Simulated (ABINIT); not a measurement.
# The quasiparticle renormalisation factor Z of CdF₂ from a single-pole screened interaction

When an electron is removed from a crystal or added to it, the other electrons respond, and only a share Z of the spectral weight stays in the sharp quasiparticle peak. Z also multiplies the self-energy correction when a band energy is computed to first order. For CdF₂, a wide-gap crystal with the fluorite structure that can be doped to conduct, the question is how large Z is near the gap if only the valence density and the dielectric constant ε∞ are known.

| quantity | symbol | value | unit | origin |
| --- | --- | --- | --- | --- |
| volume of the cell | V | 39.1 | Å³ | from the cell |
| valence electrons in the cell: 1 Cd × 2 + 2 F × 7 (filled d shells not counted) | N | 16 | – | counted from the periodic table |
| origin of the cell | cell | measured (diffraction) | – | structure |
| k-point mesh of the calculation | k | 6×6×6 | – | setting of the run |
| RPA dielectric constant with local fields on the mesh of the run | ε_∞ | 2.738 | – | computed [1] |
| Kohn-Sham gap on the mesh | E_g | 3.143 | eV | computed [2] |
| frequency treatment of the reference | ω | contour deformation | – | setting of the run |

[1] Computed: ABINIT 10.8.3, RPA screening on PBE, plane waves, norm-conserving pseudopotentials.

[2] Computed: ABINIT 10.8.3, G0W0 on PBE, plane waves, norm-conserving pseudopotentials.

Constants: ħ^2/2m_0 = 3.81 eV Å²; e^2/4πε_0 = 14.4 eV Å; a_B = 0.52918 Å.

## A student's solution, containing a mistake

The density is n = 16/39.1 = 0.4092 Å⁻³, which gives a plasma energy ħω_p = 23.75 eV. I represent the screened interaction by one pole at each wavenumber. The slope of the self-energy is then an integral over

(1 − 1/ε) ħω̃ / [2(ħω̃ + ħ²q²/2m₀)²],

with ε(q) interpolated between ε∞ and the free-electron response. Adding up the integrand at the centres of nine intervals of 0.5 Å⁻¹ gives 0.0313 eV⁻¹, so the slope is

2 × 14.4/π × 0.0313 × 0.5 = 0.143.

Therefore

Z = 1/(1 − Σ′) = 1/(1 − 0.143) = 1.17.

## A peak cannot hold more than all the weight

*The tutor's comments begin here.* The integral is right, but the last line is wrong. The number 0.143 is −Σ′, and it was inserted as Σ′. The result gives this away: the spectral weight of one state is nowhere negative and adds up to one, so the share in a single peak cannot exceed one. The derivation shows where the sign comes from.

## One pole for the screening

The starting point is the GW self-energy, the product of the Green function and the screened interaction. Its bare exchange part does not depend on energy, so the slope comes from the correlation part Σᶜ alone. The crystal is treated as homogeneous, and its response at each q is gathered into one pole:

ε⁻¹(q,ω) − 1 = ω_p²/(ω² − ω̃_q²).

The static limit fixes the position of the pole:

ω̃_q = ω_p/√(1 − 1/ε(q)).

The static screening itself is modelled by

ε(q) = 1 + [1/(ε∞ − 1) + q²/q_TF² + ((ħ²q²/2m₀)/ħω_p)²]⁻¹.

The first term in the bracket represents the gap and returns ε∞ at q = 0. The second is Thomas-Fermi screening. The third gives the recoil of free electrons at large q, where ħω̃_q tends to ħ²q²/2m₀, as it should for a struck free electron.

## Why the slope is negative

With this interaction, each intermediate state of energy E′ contributes to Σᶜ(E) a term

v(q)(1 − 1/ε)(ħω̃_q/2) / (E − E′ ∓ ħω̃_q),

multiplied by the squared matrix element of the plane wave. The upper sign holds for empty states and the lower for filled ones. The numerator is positive in both cases, and the derivative of 1/(E − a) is −1/(E − a)². Filled and empty states therefore both make the slope negative.

For a state at a band edge, the denominator of the derivative is (ħω̃_q + |E′ − E|)². Replacing |E′ − E| by the recoil energy ħ²q²/2m₀ is the last approximation. The squared matrix elements then add up to one by closure, and the integral over the directions of q leaves

−Σ′ = (2/π)(e²/4πε₀) ∫dq (1 − 1/ε) ħω̃_q / [2(ħω̃_q + ħ²q²/2m₀)²],

Z = 1/(1 − Σ′).

## From the density to Z

The density follows from the cell:

n = N/V = 16/39.10 = 0.4092 Å⁻³.

The plasma energy is

ħω_p = √(8πn · e²/4πε₀ · ħ²/2m₀) = √(10.28 × 14.4 × 3.81) = 23.75 eV.

The units under the root are Å⁻³ · eV Å · eV Å² = eV². The Thomas-Fermi wavenumber is

q_TF = √(4(3π²n)^(1/3)/(πa_B)) = √(4 × 12.12^(1/3)/1.662) = 2.351 Å⁻¹.

The integral is evaluated by the midpoint rule with nine intervals of 0.5 Å⁻¹, starting from zero. At the first midpoint, q = 0.25 Å⁻¹, the recoil is 3.81 × 0.25² = 0.238 eV, and

ε = 1 + [1/(2.738 − 1) + 0.25²/2.351² + (0.238/23.75)²]⁻¹, so 1/ε = 0.370,

ħω̃ = 23.75/√(1 − 0.370) = 29.9 eV,

integrand = (1 − 0.370) × 29.9/[2 × (29.9 + 0.238)²] = 0.0104 eV⁻¹.

The other rows follow in the same way.

model screening and integrand at the centres of intervals of 0.5 1/Å (from the model's formulas):

| q (1/Å) | 1/ε | ħω̃ (eV) | recoil (eV) | integrand (1/eV) |
| --- | --- | --- | --- | --- |
| 0.25 | 0.370 | 29.9 | 0.238 | 0.0104 |
| 0.75 | 0.407 | 30.8 | 2.14 | 0.00840 |
| 1.25 | 0.479 | 32.9 | 5.95 | 0.00568 |
| 1.75 | 0.578 | 36.6 | 11.7 | 0.00332 |
| 2.25 | 0.683 | 42.2 | 19.3 | 0.00177 |
| 2.75 | 0.774 | 50.0 | 28.8 | 9.10×10⁻⁴ |
| 3.25 | 0.843 | 59.9 | 40.2 | 4.69×10⁻⁴ |
| 3.75 | 0.891 | 71.9 | 53.6 | 2.49×10⁻⁴ |
| 4.25 | 0.924 | 86.2 | 68.8 | 1.36×10⁻⁴ |

The last column adds up to 0.0313 eV⁻¹. Its final row supplies only about 0.4 % of the sum, so the integral can stop there. Then

−Σ′ = 2 × 14.4/π × 0.0313 × 0.5 = 0.143,

Z = 1/(1 + 0.143) = 0.875.

The weight missing from the peak goes into satellites. In the long-wave limit, the model places the satellite of a valence peak below it by

ħω̃₀ = 23.75/√(1 − 1/2.738) = 29.8 eV.

| step | symbol | value | unit |
| --- | --- | --- | --- |
| valence-electron density | n | 0.4092 | 1/Å³ |
| free-electron plasma energy | ħω_p | 23.75 | eV |
| Thomas-Fermi wavenumber | q_TF | 2.351 | 1/Å |
| sum of the integrand | Σf | 0.0313 | 1/eV |
| minus the slope | -Σ' | 0.143 | – |
| renormalisation factor | Z | 0.875 | – |
| energy of the plasmon satellite below a valence peak, long-wave limit | ħω~_0 | 29.8 | eV |

## Two band edges, one model value

The reference is a G₀W₀ calculation on PBE with the full frequency dependence of the screening, not a measurement.

| quantity | model | reference value | unit | model less reference |
| --- | --- | --- | --- | --- |
| Z, against G₀W₀ at the valence-band top | 0.875 | 0.761 (a) | – | +0.114 (+15.0 %) |
| Z, against the conduction-band bottom | 0.875 | 0.855 (a) | – | +0.020 (+2.3 %) |
| slope, against the mean of the two edges | 0.143 | 0.242 (a) | – | −0.0990 (−41 %) |

(a) Full calculation, as in [2].

The model's answer, Z ≈ 0.88, is good to a few per cent for an electron at the conduction-band bottom and 15 % too high for a hole at the valence-band top. The slope is the harder test, because a Z near one hides much of its error: against the mean of the two edges, the slope is 41 % too small.

The single pole pushes the slope in the direction of this miss. Suppose the same static strength 1 − 1/ε is spread over several poles, with the mean of ω² held fixed by the f-sum rule. Where recoil is negligible, the slope goes as the mean of 1/ω. This is a convex function of ω², so any spread makes the slope steeper. The sign is thus shown for small q, and the first three rows carry nearly four fifths of the sum. In CdF₂ there is ample room for such a spread, since the Kohn-Sham gap is 3.143 eV while the pole lies near 30 eV. This argument gives the sign of the correction, not its size.

Counting the shallow Cd 4d electrons in the density would not repair the model. At fixed ε∞ they would raise ω_p, and the small-q integrand falls as 1/ω_p.

The difference between the edges is beyond this model, which uses the same screening and the same free recoil for both. From 1/Z − 1, the size of the reference slope is roughly 0.31 at the valence top and roughly 0.17 at the conduction bottom. The valence top consists mainly of fluorine 2p states in narrow bands. A plane wave can carry such a hole to another state of these bands at an energy cost of a few eV, even where the free recoil is much larger. The model's denominators are then too large and its slope too small. The conduction bottom is a broad, s-like band, for which free recoil is a fairer description. This argument gives the right order of the two edges, but not the size of their difference.

The reference has a limit of its own. Its screening is built from PBE energies, and the G₀W₀ correction then widens the gap by roughly 2 eV. The excitations that screen therefore start too low, which tends to make the reference slopes too steep.

Wall times in the study that this comes from, which may hold more runs than are used here (ABINIT, PBE, CdF2, 3 atoms, k-mesh 6×6×6, cutoff 47 Ha), all on 8 MPI ranks of Arm Neoverse V2, shared host:

| run | bands | screening cutoff | frequencies | wall time |
| --- | --- | --- | --- | --- |
| SCF | – | – | – | 7.8 s |
| states at fixed density | 276 | – | – | 86 s |
| screening | 119 | 6.5 Ha | plasmon pole | 2 min |
| screening | 119 | 6.5 Ha | – | 2.8 min |
| G0W0 self-energy | 119 | 6.5 Ha | contour deformation | 9.6 s |

Each time is that of one step. Some steps read the files of earlier runs, which need not all be listed here.

[Starting structures of one or more of these runs were taken from the Crystallography Open Database.]
